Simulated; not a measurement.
# The (100) face of CsCl-type SrCd (6-atom slab): surface electronic structure, part 2 of 3

How far below the vacuum do the levels of the (100) face of CsCl-type SrCd (6-atom slab) lie, and where along the normal do they sit?

DFT, PBEsol, plane-wave PAW, default files, scalar-relativistic (the session's first sound run).

So far, work function, upper face (eV): step 2 (relaxation) 3.73.

## (3) Bands by layer (continued)

Broadened DOS, unweighted empty DOS against E, zero at the Fermi level; read off at these points:

| E (eV) | broadened DOS, unweighted empty DOS (states/eV/cell) |
| --- | --- |
| -0.93 | 3.8e-5 |
| -0.82 | 2.8e-4 |
| -0.72 | 0.00173 |
| -0.62 | 0.00854 |
| -0.53 | 0.0345 |
| -0.42 | 0.114 |
| -0.33 | 0.312 |
| -0.23 | 0.709 |
| -0.12 | 1.35 |
| -0.03 | 2.18 |
| 0.07 | 3.06 |
| 0.17 | 3.82 |
| 0.28 | 4.37 |
| 0.38 | 4.75 |
| 0.47 | 4.99 |
| 0.57 | 5.15 |
| 0.68 | 5.23 |
| 0.78 | 5.30 |
| 0.88 | 5.39 |
| 0.97 | 5.52 |
| 1.07 | 5.63 |
| 1.18 | 5.64 |
| 1.27 | 5.52 |
| 1.38 | 5.36 |
| 1.48 | 5.27 |
| 1.57 | 5.37 |
| 1.68 | 5.69 |
| 1.77 | 6.19 |
| 1.88 | 6.81 |
| 1.98 | 7.51 |
| 2.08 | 8.21 |
| 2.17 | 8.81 |
| 2.27 | 9.19 |
| 2.38 | 9.31 |
| 2.48 | 9.24 |
| 2.58 | 9.03 |

The spectra weight each projected shell by its atomic cross section (Dirac–Hartree–Slater) and angular factor, for linear light with the analyser at 0° from the polarisation. Broadening, on top of any smearing of the DOS itself: a Gaussian of 0.1 eV and a Lorentzian of 0.2 eV plus 0 times the binding energy (full widths), Fermi edge at 20 K. Each atom is damped by exp[−depth/(λ cos θ)], θ = 30° from the normal, λ from the universal curve. Curves are cut 10 eV under the photon energy, above any shell that the free atom's threshold puts out of reach, or at the lower edge of the window: 11.2 eV at 21.2 eV, 20.5 eV at 150 eV, 20.5 eV at 400 eV, 20.5 eV at 1486.7 eV and 20.5 eV at 8047.8 eV. A star in tables and legends marks shells that hold the states left over by the projection (5.0 % of the filled ones), a stand-in for orbitals that the files don't project on. Dipole terms alone, which is rough above 3 keV; no background, satellites or final-state effects.

Share of each shell in the spectrum's area (%), by photon energy:

| shell | 21.2 eV | 150 eV | 400 eV | 1486.7 eV | 8047.8 eV |
| --- | --- | --- | --- | --- | --- |
| Cd 5s | 0.2 | 10.5 | 1.5 | 2.2 | 12.6 |
| Cd 5p* | 2.1 | 0.3 | 0.1 | 0.2 | 0.5 |
| Cd 4d | 80.4 | 27.0 | 78.7 | 68.1 | 33.0 |
| Sr 5s | 0.9 | 3.0 | 0.4 | 0.6 | 3.4 |
| Sr 4p | 0.0 | 56.6 | 18.7 | 28.7 | 50.3 |
| Sr 4d* | 16.4 | 2.6 | 0.6 | 0.3 | 0.1 |

Cross sections used, in Mb an electron:

| shell | 21.2 eV | 150 eV | 400 eV | 1486.7 eV | 8047.8 eV |
| --- | --- | --- | --- | --- | --- |
| Cd 5s | 0.0084 | 0.012 | 0.0032 | 3.6e-4 | 1.4e-5 |
| Cd 5p* | 0.15 | 0.0027 | 0.0010 | 1.2e-4 | 2.5e-6 |
| Cd 4d | 0.96 | 0.037 | 0.043 | 0.0026 | 1.1e-5 |
| Sr 5s | 0.031 | 0.0066 | 0.0015 | 1.6e-4 | 5.2e-6 |
| Sr 4p | - | 0.046 | 0.017 | 0.0018 | 2.3e-5 |
| Sr 4d* | 2.5 | 0.028 | 0.0073 | 2.4e-4 | 5.6e-7 |

Regions along c: top from 13.5 to 20.4 Å, middle from 9.5 to 13.5 Å, bottom from 2.5 to 9.5 Å.

States with weight above 0.08 nearest the zero at M of the zone, within the window kept, -5.7 to 3.4 eV (levels that the program groups as degenerate share a row):

| E (eV) | weight, total | weight, top | weight, middle | weight, bottom |
| --- | --- | --- | --- | --- |
| -2.48 | 1.00 | 0.36 | 0.17 | 0.47 |
| -1.42 | 1.00 | 0.28 | 0.35 | 0.37 |
| -0.69 | 2.00 | 0.19 | 0.94 | 0.87 |
| -0.35 | 2.00 | 0.33 | 0.84 | 0.82 |
| 0.07 | 1.00 | 0.37 | 0.31 | 0.31 |
| 0.28 | 2.00 | 1.80 | 0.18 | 0.01 |
| 1.36 | 1.00 | 0.09 | 0.40 | 0.52 |
| 1.80 | 1.00 | 0.41 | 0.22 | 0.37 |
| 2.26 | 2.00 | 0.00 | 0.05 | 1.94 |
| 2.31 | 1.00 | 0.29 | 0.28 | 0.43 |

States with weight above 0.08 nearest the zero at Γ of the zone, within the window kept, -5.7 to 3.4 eV (levels that the program groups as degenerate share a row):

| E (eV) | weight, total | weight, top | weight, middle | weight, bottom |
| --- | --- | --- | --- | --- |
| -2.11 | 1.00 | 0.21 | 0.30 | 0.49 |
| -0.81 | 1.00 | 0.42 | 0.17 | 0.40 |
| 0.34 | 1.00 | 0.23 | 0.23 | 0.52 |
| 1.04 | 1.00 | 0.10 | 0.25 | 0.62 |
| 1.12 | 1.00 | 0.01 | 0.05 | 0.95 |
| 1.30 | 1.00 | 0.80 | 0.17 | 0.03 |
| 1.59 | 1.00 | 0.12 | 0.78 | 0.10 |
| 2.37 | 2.00 | 0.28 | 0.92 | 0.80 |
| 2.54 | 1.00 | 0.66 | 0.15 | 0.05 |
| 2.90 | 2.00 | 0.68 | 0.46 | 0.87 |

States with weight above 0.08 nearest the zero at X of the zone, within the window kept, -5.7 to 3.4 eV (levels that the program groups as degenerate share a row):

| E (eV) | weight, total | weight, top | weight, middle | weight, bottom |
| --- | --- | --- | --- | --- |
| -2.22 | 1.00 | 0.18 | 0.48 | 0.33 |
| -1.50 | 1.00 | 0.38 | 0.15 | 0.47 |
| -0.38 | 1.00 | 0.51 | 0.33 | 0.17 |
| 0.20 | 1.00 | 0.14 | 0.33 | 0.53 |
| 0.67 | 1.00 | 0.19 | 0.19 | 0.62 |
| 0.88 | 1.00 | 0.11 | 0.19 | 0.70 |
| 1.40 | 1.00 | 0.27 | 0.27 | 0.46 |
| 1.74 | 1.00 | 0.03 | 0.56 | 0.41 |
| 1.82 | 1.00 | 0.80 | 0.16 | 0.04 |
| 2.29 | 1.00 | 0.01 | 0.13 | 0.84 |

The largest force component on a free atom is 0.034 eV/Å, a little over the usual target of 0.03 eV/Å. At the Fermi level the DOS is 4.43 states/eV a cell.

## (4) With spin–orbit coupling

This step: DFT, PBEsol, plane-wave PAW, default files, with spin-orbit coupling.

Spin–orbit coupling splits and shifts levels of heavy atoms, so the bands are solved again with spinors.

Input file input.yaml:

```yaml
crystal:
  lattice:
    - [4.003, 0.0, 0.0]
    - [0.0, 4.003, 0.0]
    - [0.0, 0.0, 23.0075]
  atoms:
    - { symbol: Cd, position: [1.0, 1.0, 0.7125519514] }
    - { symbol: Sr, position: [0.5, 0.5, 0.6297384911] }
    - { symbol: Cd, position: [1.0, 1.0, 0.5427623392] }
    - { symbol: Sr, position: [0.5, 0.5, 0.456503314] }
    - { symbol: Cd, position: [1.0, 1.0, 0.369509942] }
    - { symbol: Sr, position: [0.5, 0.5, 0.282516571] }
kpoints:
  mp_grid: { grid: [10, 10, 1] }
  band_path:
    path: [[0.5, 0.5, 0.0], [0.0, 0.0, 0.0], [0.5, 0.0, 0.0], [0.5, 0.5, 0.0]]
    npoints: 20
scf:
  occupations: { method: fermi_dirac, width: 0.05 }
  n_extra_bands: 26
hamiltonian:
  xc: pbesol
  pseudopotentials: { kind: paw_fr }
output:
  forces: true
  write_potential: true
  volumetric_format: []
  fatbands: true
efield:
  axis: 3
  dipole_correction: true
magnetization:
  noncollinear: true
  spin_orbit: true
```

Started as:

```bash
> dft run input.yaml --threads 4 --pin off --max-ram 8192MiB --backend cpu --events-out ev --progress --plain --runs-dir out
```

Elapsed: 6.4 min, on 4 threads of Arm Neoverse V2, shared host; peak memory 3.6 GiB; 26 min of CPU time.

Numbers from this step:

```
free energy               : -35039.0129 eV
energy at zero smearing   : -35038.9943 eV
smearing term TS          : 0.03725 eV
Fermi energy              : 3.319 eV
work function, upper face : 3.749 eV
work function, lower face : 2.784 eV
```

The electronic bands at the labelled points (eV, zero at the Fermi level; # counts the bands kept):

| point | #9 | #10 | #11 | #12 | #13 | #14 | #15 | #16 |
| --- | --- | --- | --- | --- | --- | --- | --- | --- |
| M | -0.64 | -0.64 | -0.39 | -0.39 | -0.31 | -0.31 | 0.08 | 0.08 |
| halfway | 0.05 | 0.06 | 0.27 | 0.28 | 0.37 | 0.39 | 0.48 | 0.48 |
| Γ | -0.80 | -0.80 | 0.34 | 0.34 | 1.04 | 1.04 | 1.13 | 1.13 |
| halfway | -0.44 | -0.44 | -0.01 | 0.02 | 0.42 | 0.47 | 0.72 | 0.76 |
| X | -1.50 | -1.50 | -0.38 | -0.38 | 0.19 | 0.19 | 0.67 | 0.67 |
| halfway | -0.95 | -0.95 | -0.27 | -0.26 | -0.15 | -0.14 | 0.34 | 0.35 |
| M | -0.64 | -0.64 | -0.39 | -0.39 | -0.31 | -0.31 | 0.08 | 0.08 |

Of the projections kept (layer 1, layer 2, layer 3, middle, remaining atoms, not projected), the largest for each band there; the rest of the weight can lie on other orbitals:

| point | #9 | #10 | #11 | #12 | #13 | #14 | #15 | #16 |
| --- | --- | --- | --- | --- | --- | --- | --- | --- |
| M | not projected 1.00 | not projected 1.00 | not projected 1.00 | not projected 1.00 | not projected 1.00 | not projected 1.00 | not projected 0.69 | not projected 0.69 |
| Γ | remaining atoms 0.39 | remaining atoms 0.39 | not projected 0.75 | not projected 0.75 | not projected 1.00 | not projected 1.00 | not projected 1.00 | not projected 1.00 |
| X | layer 2 0.48 | layer 2 0.48 | not projected 0.51 | not projected 0.51 | not projected 1.00 | not projected 1.00 | not projected 1.00 | not projected 1.00 |
| M | not projected 1.00 | not projected 1.00 | not projected 1.00 | not projected 1.00 | not projected 1.00 | not projected 1.00 | not projected 0.69 | not projected 0.69 |

The two runs compared:

| quantity | this run | base run | difference |
| --- | --- | --- | --- |
| work function, upper face (eV) | 3.7493 | 3.7394 | 0.00990 |
| work function, lower face (eV) | 2.7842 | 2.7817 | 0.00250 |

Of the bands kept, 8 cross the Fermi level on this path (spinor bands, one electron each).

## (5) Core levels by total-energy differences

This step: DFT, PBEsol, plane-wave PAW, default files, scalar-relativistic.

System of this step: SrCd. The cell holds 24 atoms: 12 Cd and 12 Sr. Its edges and angles: a = 8.006 Å, b = 8.006 Å, c = 23.008 Å, α = 90.0°, β = 90.0°, γ = 90.0°. It derives from SrCd. How the cell was made: stoichiometric; faces unlike. Regions: L1, 4 atoms (4 Cd); L2, 4 atoms (4 Sr); L3, 4 atoms (4 Cd); mid, 4 atoms (4 Sr); rest, 8 atoms (4 Cd and 4 Sr). Vacuum lies along c.

XPS shifts tell sites apart. Each chosen atom gets a core hole in a self-consistent pass of its own, in a cell repeated 2×2×1 to part the hole from its images.

Input file input.yaml:

```yaml
crystal:
  lattice:
    - [8.006, 0.0, 0.0]
    - [0.0, 8.006, 0.0]
    - [0.0, 0.0, 23.0075]
  atoms:
    - { symbol: Cd, position: [0.5, 0.5, 0.7125519514] }
    - { symbol: Cd, position: [0.5, 1.0, 0.7125519514] }
    - { symbol: Cd, position: [1.0, 0.5, 0.7125519514] }
    - { symbol: Cd, position: [1.0, 1.0, 0.7125519514] }
    - { symbol: Sr, position: [0.25, 0.25, 0.6297384911] }
    - { symbol: Sr, position: [0.25, 0.75, 0.6297384911] }
    - { symbol: Sr, position: [0.75, 0.25, 0.6297384911] }
    - { symbol: Sr, position: [0.75, 0.75, 0.6297384911] }
    - { symbol: Cd, position: [0.5, 0.5, 0.5427623392] }
    - { symbol: Cd, position: [0.5, 1.0, 0.5427623392] }
    - { symbol: Cd, position: [1.0, 0.5, 0.5427623392] }
    - { symbol: Cd, position: [1.0, 1.0, 0.5427623392] }
    - { symbol: Sr, position: [0.25, 0.25, 0.456503314] }
    - { symbol: Sr, position: [0.25, 0.75, 0.456503314] }
    - { symbol: Sr, position: [0.75, 0.25, 0.456503314] }
    - { symbol: Sr, position: [0.75, 0.75, 0.456503314] }
    - { symbol: Cd, position: [0.5, 0.5, 0.369509942] }
    - { symbol: Cd, position: [0.5, 1.0, 0.369509942] }
    - { symbol: Cd, position: [1.0, 0.5, 0.369509942] }
    - { symbol: Cd, position: [1.0, 1.0, 0.369509942] }
    - { symbol: Sr, position: [0.25, 0.25, 0.282516571] }
    - { symbol: Sr, position: [0.25, 0.75, 0.282516571] }
    - { symbol: Sr, position: [0.75, 0.25, 0.282516571] }
    - { symbol: Sr, position: [0.75, 0.75, 0.282516571] }
kpoints:
  mp_grid: { grid: [6, 6, 1] }
scf:
  occupations: { method: fermi_dirac, width: 0.05 }
  n_extra_bands: 8
hamiltonian:
  xc: pbesol
  pseudopotentials: { kind: paw }
output:
  forces: true
  write_potential: true
  volumetric_format: []
  core_levels:
    shells: { Cd: "3d", Sr: "3d" }
    counted_from: fermi_level
    add_spin: false
efield:
  axis: 3
  dipole_correction: true
```

It took 14 min on 4 threads; peak memory 6 GiB.

Numbers from this step:

* free energy: -140117.1301 eV
* energy at zero smearing: -140117.0510 eV
* smearing term TS: 0.1582 eV
* Fermi energy: 3.317 eV
* symmetry operations: 32
* work function, upper face: 3.759 eV
* work function, lower face: 2.788 eV

Each level is the free energy with the hole less that without it. The electron goes to the Fermi level, so the difference is a binding energy from E_F. The hole's nearest image is 8.0 Å away, and the holes carry no spin, so absolute levels are rough.

| atom | region | shell | level (eV) | shift (eV) | potential at nucleus, shift (V) | j lines (eV) | doubts |
| --- | --- | --- | --- | --- | --- | --- | --- |
| Cd1 | layer 1 | 3d | 404.35 | +0.37 | +0.23 | 408.40 / 401.66 | - |
| Sr5 | layer 2 | 3d | 132.47 | -0.64 | -0.68 | 133.52 / 131.78 | - |
| Cd9 | layer 3 | 3d | 404.05 | +0.06 | +0.05 | 408.09 / 401.35 | - |
| Sr13 | middle | 3d | 132.38 | -0.73 | -0.84 | 133.43 / 131.69 | - |
| Cd17 | other layers | 3d | 403.98 | +0.00 | +0.00 | 408.03 / 401.29 | - |
| Sr21 | other layers | 3d | 133.12 | +0.00 | +0.00 | 134.16 / 132.42 | - |

Levels of p, d and f shells are means over their two j lines, weighted by degeneracy; the splitting comes from the atom's own solve. Shifts count from the last listed atom of each element. A higher potential at the nucleus binds core electrons more tightly, so that column is a rough initial-state shift.

The Cd 3d lines of the listed atoms alone (other atoms of the cell aren't counted), as Gaussians 0.5 eV wide, no depth weighting. Table of intensity by Cd 3d level; read off at these points:

Cd 3d level (eV), intensity (%) and a bar:
```
   400.00          0 
   400.50          0 
   401.00         29 #########
   401.39        100 ##############################
   401.50         92 ############################
   402.00         12 ####
   402.50          0 
   403.00          0 
   403.50          0 
   404.00          0 
   404.50          0 
   405.00          0 
   405.50          0 
   406.00          0 
   406.50          0 
   407.00          0 
   407.50          2 #
   408.00         59 ##################
   408.12         67 ####################
   408.50         33 ##########
   409.00          1 
   409.50          0
```

The Sr 3d lines of the listed atoms alone (other atoms of the cell aren't counted), as Gaussians 0.5 eV wide, no depth weighting. Intensity against Sr 3d level; read off at these points:

Sr 3d level (eV), intensity (%) and a bar:
```
   130.80          0 
   130.90          0 
   131.00          0 
   131.10          1 
   131.20          5 #
   131.30         14 ####
   131.40         31 #########
   131.50         56 #################
   131.60         83 #########################
   131.70         99 ##############################
   131.74        100 ##############################
   131.80         96 #############################
   131.90         77 #######################
   132.00         54 ################
   132.10         40 ############
   132.20         40 ############
   132.30         47 ##############
   132.40         52 ################
   132.50         48 ##############
   132.60         36 ###########
   132.70         21 ######
   132.80         11 ###
   132.90          6 ##
   133.00          7 ##
   133.10         16 #####
   133.20         30 #########
   133.30         48 ###############
   133.40         63 ###################
   133.48         67 ####################
   133.50         66 ####################
   133.60         57 #################
   133.70         42 #############
   133.80         30 #########
   133.90         26 ########
   134.00         29 #########
   134.10         34 ##########
   134.15         35 ##########
   134.20         34 ##########
   134.30         27 ########
   134.40         18 #####
   134.50          9 ###
   134.60          4 #
   134.70          1 
   134.80          0 
   134.90          0 
   135.00          0 
   135.10          0
```

(Part 2 of 3 ends here.)

[Logs are printed without paths, hosts, clocks, repeated set-up lines and the standing remarks that a program may print on its own settings, such as how far it seeks lower states.]

[Hosts, paths, dates, database ids (printed as entryN), source tags and the programs' standing remarks are cut or masked in the printed files.]

[Maps of the electrostatic potential energy from the program leave out the sawtooth potential of an applied field or a dipole correction, so their vacuum need not be flat; work functions include it.]
